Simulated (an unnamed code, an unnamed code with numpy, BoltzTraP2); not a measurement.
## CaC2: electron mobility, acoustic against temperature, fitted and tested on a withheld row

System: CaC2, 1 Ca and 2 C in the cell, space group I4/mmm. Cell as run: a = 4.164, b = 4.164, c = 4.164 Å, angles 125.4, 125.4, 80.9°, 3 atoms. From the study “CaC2: polar coupling, polarons and model mobilities”.

Method: DFT PBEsol, scalar-relativistic, plane waves, PAW (unnamed code). Settings shared by all rows: cutoff 420 eV. The relaxation-time mobilities include in-scattering, computed again from the inputs after a first pass without it. The continuum model cannot tell whether a carrier traps itself on a few atoms, as holes do in many halides and oxides. Two models stand side by side: the polaron model dresses the carrier and counts polar modes alone, while the relaxation-time model keeps the bare mass and adds acoustic and impurity scattering, so their mobilities need not agree. Hellwarth's formula also reads low where kT is well under the phonon energy, by about 3kT/2ħω. These are closed-form models on parabolic, isotropic bands, good for trends.

Models at n = N_ionised = 1e16 cm^-3; no intervalley or optical deformation scattering.

Results; the value marked ? is withheld:

| temperature (K) | electron mobility, acoustic (cm²/Vs) |
| --- | --- |
| 100 | 3870 |
| 150 | 2100 |
| 200 | 1370 |
| 300 | 744 |
| 400 | ? |
| 500 | 346 |
| 700 | 209 |

Choose a law, fit it, and give the withheld electron mobility, acoustic (temperature = 400 K).

**Law.** Phonon-limited mobilities often follow a power of the temperature over a limited range, a straight line of ln μ against ln T. Only rows from 200 K up are used. In symbols, ln μ = c0 + c1 ln T, with electron mobility, acoustic in cm²/Vs.

**Fit.** Least squares on 4 rows: the means are 5.94195 for ln T and 6.25582 for ln μ; the sums about the means are Sxx = 0.916402 and Sxy = -1.37519. So c1 = Sxy/Sxx = -1.5006 and c0 = 6.25582 − c1 × 5.94195 = 15.173.

| temperature (K) | ln T | ln μ | computed | fit | computed − fit |
| --- | --- | --- | --- | --- | --- |
| 200 | 5.2983 | 7.2226 | 1370 | 1369.7 | 0.3 |
| 300 | 5.7038 | 6.6120 | 744 | 745.4 | -1.4 |
| 500 | 6.2146 | 5.8464 | 346 | 346.3 | -0.3 |
| 700 | 6.5511 | 5.3423 | 209 | 209.0 | 0.0 |

The exponent is c1 = -1.5, so μ goes as T^-1.5 over this range. This recovers the T^(−3/2) law that the deformation-potential formula has built in.

**Prediction.** At temperature = 400 K, ln T = 5.9915, the fit gives ln μ = 6.1822, so the law predicts 484.0 cm²/Vs. The computed value is 483 cm²/Vs, 1.0 below the prediction (0.2 % of it). The row lies between fitted rows, so this is an interpolation.

Measured cost of this study's runs, whether or not they are used above (PBEsol, CaC2, 3 atoms), all on 2 threads of Arm Neoverse V2, shared host:

| program | run | k-mesh | cutoff | dense mesh | runs | wall time |
| --- | --- | --- | --- | --- | --- | --- |
| unnamed code | SCF | 6×6×6 | 420 eV | – | 1 | 0.61 s |
| unnamed code | cell relaxation | 10×10×10 | 420 eV | – | 2 | 3.3 to 14 s each |
| unnamed code | SCF, dense-mesh levels and bands, from a saved state | 10×10×10 | 420 eV | 16×16×16 | 1 | 5.3 s |
| unnamed code | SCF and states at listed k-points, from a saved state | 10×10×10 | 420 eV | – | 3 | 2.1 to 3.3 s each |
| BoltzTraP2 | BoltzTraP2 interpolation and integration | – | – | 16×16×16 | 1 | 4.2 s |
| unnamed code | relaxation of atoms and states at listed k-points | 8×8×8 | 420 eV | – | 6 | 3.5 to 4 s each |
| unnamed code | SCF | 8×8×8 | 420 eV | – | 1 | 1.4 s |
| unnamed code | DFPT phonons | 10×10×10 | 420 eV | – | 1 | 63 s |

[Hosts, paths, dates, database ids (printed as entryN), source tags and the programs' standing remarks are cut or masked in the printed files.]
